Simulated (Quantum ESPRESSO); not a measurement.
# Monolayer T-PtS2: surface electronic structure, part 5 of 5

Wanted: the bands by layer, the work function or ionisation potential, and valence spectra of monolayer T-PtS2.

Quantum ESPRESSO 7.5; DFT, PBEsol, plane waves, ultrasoft GBRV pseudopotentials, scalar-relativistic (the session's first sound run).

So far, gap on the k-mesh (eV): step 2 (self-consistent run) 1.77; step 5 (with spin–orbit coupling: self-consistent run) 1.74.

## Step 8: Other settings: self-consistent run

This step: DFT, PBEsol, plane waves, ultrasoft GBRV pseudopotentials, scalar-relativistic; changed: mixing_beta = 0.7, mixing_mode = "local-TF", diagonalization = "paro" (Quantum ESPRESSO 7.5).

Some settings are changed to see whether the read-outs move.

Input file scf.in:

```
&control
  calculation = 'scf'
  prefix = 'pes'
  outdir = './tmp'
  pseudo_dir = './pp'
  tprnfor = .true.
/
&system
  ibrav = 0
  nat = 3
  ntyp = 2
  ecutwfc = 40.0
  ecutrho = 200.0
  occupations = 'smearing'
  nbnd = 22
  smearing = 'fd'
  degauss = 0.00147
/
&electrons
  conv_thr = 1.8e-08
  mixing_beta = 0.7
  electron_maxstep = 120
  mixing_mode = 'local-TF'
  diagonalization = 'paro'
  mixing_ndim = 8
/
ATOMIC_SPECIES
S 32.0600 s_pbesol_v1.4.uspp.F.UPF
Pt 195.0840 pt_pbesol_v1.4.uspp.F.UPF
CELL_PARAMETERS angstrom
 3.543200190 0.000000000 0.000000000
 -1.771600100 3.068499950 0.000000000
 0.000000000 0.000000000 17.287617430
ATOMIC_POSITIONS crystal
S 0.333333330 0.666666670 0.569856050
Pt 0.000000000 0.000000000 0.500000000
S 0.666666670 0.333333330 0.430143950
K_POINTS automatic
12 12 1 0 0 0
```

The run is started by

```console
> OMP_NUM_THREADS=1 mpirun -n 4 pw.x -nk 4 -in scf.in > scf.out
```

The log of the run:

```text
[banner, memory and clock lines left out]
Program PWSCF v.7.5 starts

          URL

     Message from routine setup:
     using ibrav=0 with symmetry is DISCOURAGED, use correct ibrav instead

     G-vector sticks info

     bravais-lattice index     =            0
     lattice parameter (alat)  =       6.6957  a.u.
     unit-cell volume          =    1268.3922 (a.u.)^3
     number of atoms/cell      =            3
     number of atomic types    =            2
     number of electrons       =        28.00
     number of Kohn-Sham states=           22
     kinetic-energy cutoff     =      40.0000  Ry
     charge density cutoff     =     200.0000  Ry
     scf convergence threshold =      1.8E-08
     mixing beta               =       0.7000
     number of iterations used =            8  local-TF  mixing
     Exchange-correlation= SLA  PW   PSX  PSC
                           (   1   4  10   8   0   0   0)

     celldm(1)=   6.695678  celldm(2)=   0.000000  celldm(3)=   0.000000
     celldm(4)=   0.000000  celldm(5)=   0.000000  celldm(6)=   0.000000

     crystal axes: (cart. coord. in units of alat)
               a(1) = (   1.000000   0.000000   0.000000 )
               a(2) = (  -0.500000   0.866025   0.000000 )
               a(3) = (   0.000000   0.000000   4.879097 )

     reciprocal axes: (cart. coord. in units 2 pi/alat)
               b(1) = (  1.000000  0.577351 -0.000000 )
               b(2) = (  0.000000  1.154701  0.000000 )
               b(3) = (  0.000000 -0.000000  0.204956 )

     PseudoPot. # 1 for S  read from file:
     ./pp/s_pbesol_v1.4.uspp.F.UPF
     Pseudo is Ultrasoft + core correction, Zval =  6.0
     Generated by new atomic code, or converted to UPF format
     Using radial grid of  907 points,  6 beta functions with:
                l(1) =   0
                l(2) =   0
                l(3) =   1
                l(4) =   1
                l(5) =   2
                l(6) =   2
     Q(r) pseudized with  8 coefficients,  rinner =    1.300   1.300   1.300
                                                       1.300   1.300

     PseudoPot. # 2 for Pt read from file:
     ./pp/pt_pbesol_v1.4.uspp.F.UPF
     Pseudo is Ultrasoft + core correction, Zval = 16.0
     Generated by new atomic code, or converted to UPF format
     Using radial grid of  985 points,  6 beta functions with:
                l(1) =   0
                l(2) =   0
                l(3) =   1
                l(4) =   1
                l(5) =   2
                l(6) =   2
     Q(r) pseudized with  8 coefficients,  rinner =    1.300   1.300   1.300
                                                       1.300   1.300

     atomic species   valence    mass     pseudopotential
     S                 6.00    32.06000     S ( 1.00)
     Pt               16.00   195.08400     Pt( 1.00)

     12 Sym. Ops., with inversion, found

   Cartesian axes

     site n.     atom                  positions (alat units)
         1        S      tau(   1) = (  -0.0000000   0.5773500   2.7803829  )
         2        Pt     tau(   2) = (   0.0000000   0.0000000   2.4395485  )
         3        S      tau(   3) = (   0.5000000   0.2886750   2.0987141  )

     number of k points=    19  Fermi-Dirac smearing, width (Ry)=  0.0015
                       cart. coord. in units 2pi/alat
        k(    1) = (   0.0000000   0.0000000   0.0000000), wk =   0.0138889
        k(    2) = (   0.0000000   0.0962251   0.0000000), wk =   0.0833333
        k(    3) = (   0.0000000   0.1924502   0.0000000), wk =   0.0833333
        k(    4) = (   0.0000000   0.2886753   0.0000000), wk =   0.0833333
        k(    5) = (   0.0000000   0.3849004   0.0000000), wk =   0.0833333
        k(    6) = (   0.0000000   0.4811254   0.0000000), wk =   0.0833333
        k(    7) = (   0.0000000  -0.5773505   0.0000000), wk =   0.0416667
        k(    8) = (   0.0833333   0.1443376   0.0000000), wk =   0.0833333
        k(    9) = (   0.0833333   0.2405627   0.0000000), wk =   0.1666667
        k(   10) = (   0.0833333   0.3367878   0.0000000), wk =   0.1666667
        k(   11) = (   0.0833333   0.4330129   0.0000000), wk =   0.1666667
        k(   12) = (   0.0833333   0.5292380   0.0000000), wk =   0.1666667
        k(   13) = (   0.1666667   0.2886753   0.0000000), wk =   0.0833333
        k(   14) = (   0.1666667   0.3849004   0.0000000), wk =   0.1666667
        k(   15) = (   0.1666667   0.4811254   0.0000000), wk =   0.1666667
        k(   16) = (   0.1666667   0.5773505   0.0000000), wk =   0.0833333
        k(   17) = (   0.2500000   0.4330129   0.0000000), wk =   0.0833333
        k(   18) = (   0.2500000   0.5292380   0.0000000), wk =   0.1666667
        k(   19) = (   0.3333333   0.5773505   0.0000000), wk =   0.0277778

     Dense  grid:    60507 G-vectors     FFT dimensions: (  32,  32, 150)

     Smooth grid:    43457 G-vectors     FFT dimensions: (  27,  27, 135)

     Initial potential from superposition of free atoms

     starting charge      27.4999, renormalised to      28.0000

     negative rho (up, down):  1.787E-01 0.000E+00
     Starting wfcs are   20 randomized atomic wfcs +    2 random wfcs

     per-process dynamical memory:    52.7 Mb

     Self-consistent Calculation

     iteration #  1     ecut=    40.00 Ry     beta= 0.70
     ParO style diagonalization
     ethr =  1.00E-02,  avg # of iterations =  8.7

     negative rho (up, down):  1.587E-01 0.000E+00

     total energy              =    -258.34169127 Ry
     estimated scf accuracy    <       2.37076474 Ry

     iteration #  2     ecut=    40.00 Ry     beta= 0.70
     ParO style diagonalization
     ethr =  8.47E-03,  avg # of iterations =  4.1

     negative rho (up, down):  1.732E-01 0.000E+00

     total energy              =    -258.66203628 Ry
     estimated scf accuracy    <       0.02325557 Ry

     iteration #  3     ecut=    40.00 Ry     beta= 0.70
     ParO style diagonalization
     ethr =  8.31E-05,  avg # of iterations =  5.7

     negative rho (up, down):  1.837E-01 0.000E+00

     total energy              =    -258.66237593 Ry
     estimated scf accuracy    <       0.00424336 Ry

     iteration #  4     ecut=    40.00 Ry     beta= 0.70
     ParO style diagonalization
     ethr =  1.52E-05,  avg # of iterations =  5.5

     negative rho (up, down):  1.808E-01 0.000E+00

     total energy              =    -258.66240375 Ry
     estimated scf accuracy    <       0.00081132 Ry

     iteration #  5     ecut=    40.00 Ry     beta= 0.70
     ParO style diagonalization
     ethr =  2.90E-06,  avg # of iterations =  6.6

     negative rho (up, down):  1.768E-01 0.000E+00

     total energy              =    -258.66211825 Ry
     estimated scf accuracy    <       0.00035885 Ry

     iteration #  6     ecut=    40.00 Ry     beta= 0.70
     ParO style diagonalization
     ethr =  1.28E-06,  avg # of iterations =  7.5

     negative rho (up, down):  1.710E-01 0.000E+00

     total energy              =    -258.66195361 Ry
     estimated scf accuracy    <       0.00009658 Ry

     iteration #  7     ecut=    40.00 Ry     beta= 0.70
     ParO style diagonalization
     ethr =  3.45E-07,  avg # of iterations =  8.6

     negative rho (up, down):  1.686E-01 0.000E+00

     total energy              =    -258.66191208 Ry
     estimated scf accuracy    <       0.00001212 Ry

     iteration #  8     ecut=    40.00 Ry     beta= 0.70
     ParO style diagonalization
     ethr =  4.33E-08,  avg # of iterations =  9.4

     negative rho (up, down):  1.685E-01 0.000E+00

     total energy              =    -258.66191095 Ry
     estimated scf accuracy    <       0.00000119 Ry

     iteration #  9     ecut=    40.00 Ry     beta= 0.70
     ParO style diagonalization
     ethr =  4.27E-09,  avg # of iterations =  8.5

     negative rho (up, down):  1.685E-01 0.000E+00

     End of self-consistent calculation

          k = 0.0000 0.0000 0.0000 (  5393 PWs)   bands (ev):

   -54.5528 -54.5528 -54.4402 -15.8870 -13.4471  -7.4524  -7.4524  -6.9870
    -4.6503  -4.6503  -2.4005  -2.3320  -1.9310  -1.9310   1.6982   1.6982
     3.7679   4.0402   4.5816   4.6156   6.1070   6.4666

          k = 0.0000 0.0962 0.0000 (  5433 PWs)   bands (ev):

   -54.5543 -54.5532 -54.4400 -15.7958 -13.4732  -7.4371  -7.3950  -6.9072
    -4.7871  -4.7239  -2.8350  -2.1870  -1.8881  -1.7232   1.2349   1.5684
     3.9490   4.2868   4.7929   4.8782   6.1585   6.5374

          k = 0.0000 0.1925 0.0000 (  5420 PWs)   bands (ev):

   -54.5584 -54.5542 -54.4395 -15.5330 -13.5445  -7.3773  -7.2398  -6.6823
    -5.2291  -4.8731  -3.3983  -1.8866  -1.8707  -1.6565   0.4402   1.3300
     4.3765   4.6905   5.1703   5.2736   6.1574   6.7526

          k = 0.0000 0.2887 0.0000 (  5418 PWs)   bands (ev):

   -54.5640 -54.5556 -54.4388 -15.1352 -13.6405  -7.2852  -7.0440  -6.4289
    -5.8143  -4.9507  -3.7185  -2.0788  -2.0517  -1.7682   0.1547   1.2248
     4.5071   5.0064   5.2787   5.8993   6.6395   7.0094

          k = 0.0000 0.3849 0.0000 (  5420 PWs)   bands (ev):

   -54.5696 -54.5571 -54.4381 -14.6785 -13.7296  -7.4666  -6.8929  -6.4691
    -5.7157  -4.8194  -3.8221  -2.8248  -2.5575  -2.0649   0.5604   1.2958
     4.0334   5.6809   5.8763   6.1148   6.7967   7.5630

          k = 0.0000 0.4811 0.0000 (  5422 PWs)   bands (ev):

   -54.5737 -54.5581 -54.4375 -14.3033 -13.7718  -7.9884  -6.8279  -6.1559
    -5.4700  -4.4333  -3.7734  -3.4682  -3.1887  -2.5946   1.0621   1.4135
     3.8807   5.2918   6.5786   6.7200   7.5839   7.9452

          k = 0.0000-0.5774 0.0000 (  5454 PWs)   bands (ev):

   -54.5752 -54.5585 -54.4373 -14.1694 -13.7641  -8.2291  -6.8150  -5.7973
    -5.5693  -3.9309  -3.8564  -3.7740  -3.3710  -3.0497   1.2747   1.4652
     3.9066   5.0116   6.8152   7.4640   7.9509   8.0322

          k = 0.0833 0.1443 0.0000 (  5435 PWs)   bands (ev):

   -54.5570 -54.5540 -54.4397 -15.6186 -13.5219  -7.3953  -7.2918  -6.7555
    -4.9792  -4.9375  -3.2713  -1.9624  -1.8516  -1.6475   0.7254   1.2666
     4.2515   4.5747   5.1256   5.3987   6.0042   6.6624

          k = 0.0833 0.2406 0.0000 (  5415 PWs)   bands (ev):

[...]
4.7356   4.9729   5.3326   5.6901   6.3665   6.8807

          k = 0.0833 0.3368 0.0000 (  5417 PWs)   bands (ev):

[...]
4.5643   5.4343   5.6391   6.3151   6.7184   7.3440

          k = 0.0833 0.4330 0.0000 (  5414 PWs)   bands (ev):

[...]
4.1958   5.8266   6.2598   6.4729   7.2253   7.8287

          k = 0.0833 0.5292 0.0000 (  5420 PWs)   bands (ev):

[...]
4.1125   5.4511   6.8715   7.2401   7.8592   7.9178

          k = 0.1667 0.2887 0.0000 (  5401 PWs)   bands (ev):

[...]
5.2163   5.3727   5.4684   6.2850   6.6697   7.2927

          k = 0.1667 0.3849 0.0000 (  5408 PWs)   bands (ev):

[...]
4.9561   5.8396   6.0830   6.9451   7.1352   7.5626

          k = 0.1667 0.4811 0.0000 (  5418 PWs)   bands (ev):

[...]
4.7001   6.1787   6.7634   7.1410   7.6862   8.1847

          k = 0.1667 0.5774 0.0000 (  5424 PWs)   bands (ev):

   -54.5734 -54.5619 -54.4371 -14.0318 -13.7964  -7.9219  -6.9369  -5.9657
    -5.3658  -5.0715  -4.0063  -3.9463  -2.7713  -2.4251   0.7193   1.0530
     4.6463   6.1523   7.2628   7.4740   7.6415   8.3181

          k = 0.2500 0.4330 0.0000 (  5413 PWs)   bands (ev):

   -54.5710 -54.5627 -54.4373 -14.1402 -13.8222  -7.4366  -6.9697  -6.3916
    -5.4664  -5.4028  -3.8572  -3.5398  -2.9083  -1.8718   0.2971   0.9974
     5.2134   6.0275   6.8831   7.6562   7.7204   7.9524

          k = 0.2500 0.5292 0.0000 (  5414 PWs)   bands (ev):

   -54.5713 -54.5650 -54.4371 -13.9317 -13.8342  -7.5492  -6.9876  -6.5102
    -5.2672  -5.2485  -4.1046  -3.8866  -2.6795  -2.1693   0.4189   0.8575
     5.1901   6.6590   7.2763   7.6781   8.1074   8.2741

          k = 0.3333 0.5774 0.0000 (  5409 PWs)   bands (ev):

   -54.5686 -54.5686 -54.4370 -13.8465 -13.8465  -7.2152  -7.0071  -7.0071
    -5.1746  -5.1746  -4.2416  -3.9621  -2.3800  -2.3800   0.5559   0.5559
     5.3535   7.3859   7.3859   7.7385   7.7557   8.5204

     the Fermi energy is    -0.7047 ev

!    total energy              =    -258.66191108 Ry
     estimated scf accuracy    <       0.00000001 Ry
     smearing contrib. (-TS)   =       0.00000000 Ry
     internal energy E=F+TS    =    -258.66191108 Ry

     The total energy is F=E-TS. E is the sum of the following terms:
     one-electron contribution =    -965.04482110 Ry
     hartree contribution      =     485.68502880 Ry
     xc contribution           =     -73.32852290 Ry
     ewald contribution        =     294.02640413 Ry

     convergence has been achieved in   9 iterations

     negative rho (up, down):  1.685E-01 0.000E+00

     Forces acting on atoms (cartesian axes, Ry/au):

     atom    1 type  1   force =     0.00000000   -0.00000000    0.00201463
     atom    2 type  2   force =     0.00000000    0.00000000    0.00000000
     atom    3 type  1   force =     0.00000000    0.00000000   -0.00201463

     Total force =     0.002849     Total SCF correction =     0.000092

     XML data file, charge density, pseudopotentials, collected wavefunctions

                                        0.00s GPU  (     825 calls)
```

Run time: 25 s. Hardware: 4 MPI ranks of Intel Xeon Platinum 8488C (Sapphire Rapids), shared host; 1.7 min of CPU time.

This step gave:

| Property | Result |
| --- | --- |
| free energy | -3519.2746 eV |
| Fermi energy | -0.7047 eV |
| gap on the k-mesh | 1.770 eV |

Against step 2 (now other mixing and other solver), the gap on the k-mesh stays at 1.77 eV and the free energy stays within 0.05 meV an atom.

## Step 9: Other settings: planar potential

pp.x writes the bare plus Hartree potential and average.x takes its planar mean, whose flat part in the vacuum is the vacuum level.

Input file pp.in:

```
&inputpp
  prefix = 'pes'
  outdir = './tmp'
  filplot = 'v.dat'
  plot_num = 11
/
```

Input file average.in:

```
1
v.dat
1.0
400
3
3.779
```

The run is started by

```console
> OMP_NUM_THREADS=1 pp.x -in pp.in > pp.out
> OMP_NUM_THREADS=1 average.x < average.in > average.out
```

The log of the run:

```text
[banner, memory and clock lines left out]
Program POST-PROC v.7.5 starts

          URL

     ./tmp/pes.save/

     IMPORTANT: XC functional enforced from input :
     Exchange-correlation= PBESOL
                           (   1   4  10   8   0   0   0)
     Any further DFT definition will be discarded
     Please, verify this is what you really want

     G-vector sticks info

     negative rho (up, down):  1.685E-01 0.000E+00

     Calling punch_plot, plot_num =  11
     Writing data to file  v.dat
     Message from routine chdens:
     namelist plot not found or invalid, exiting
```

Wall time 3 s (1 MPI rank).

This step gave:

```yaml
ionisation_potential_upper_face: 6.342 eV
upper_vacuum_level_less_the_lowest_empty_level_kohn_sham_affinity: 4.572 eV
ionisation_potential_lower_face: 6.342 eV
```

From the valence-band maximum. Table of planar mean, electrostatic potential by z:

z (Å), planar mean, electrostatic potential (eV) and a bar from the least value:
```
        0        6.3 ##############################
        1        6.3 ##############################
        2        6.3 ##############################
        3        6.3 ##############################
        4        6.3 ##############################
        5        6.3 ##############################
        6        5.9 #############################
        7       -3.6 ##############
        8       -9.1 #####
        9      -12.4 
       10       -9.1 #####
       11        5.1 ############################
       12        6.3 ##############################
       13        6.3 ##############################
       14        6.3 ##############################
       15        6.3 ##############################
       16        6.3 ##############################
       17        6.3 ##############################
```

## Step 10: Outcome

```json
{"ionisation potential": "6.34 eV", "electron affinity (Kohn–Sham)": "4.57 eV"}
```

**Reading.** The valence top of monolayer T-PtS2 lies 6.34 eV below the vacuum and the lowest empty level 4.57 eV without spin–orbit coupling (6.28 and 4.54 eV with it). The gap on the path is indirect, from a point between K and Γ to a point between Γ and M; with spin–orbit coupling it is indirect, from a point between K and Γ to a point between Γ and M, 1.73 eV. The in-plane lattice is the parent's, not this functional's own, and band edges are sensitive to such strain. The affinity uses the Kohn–Sham gap, which is too small, so the true affinity is lower and the true ionisation potential usually higher.

[Logs are printed without paths, hosts, clocks, repeated set-up lines and the standing remarks that a program may print on its own settings, such as how far it seeks lower states.]

[Hosts, paths, dates, database ids (printed as entryN), source tags and the programs' standing remarks are cut or masked in the printed files.]

[Maps of the electrostatic potential energy from the unnamed code leave out the sawtooth potential of an applied field or a dipole correction, so their vacuum need not be flat; work functions include it.]
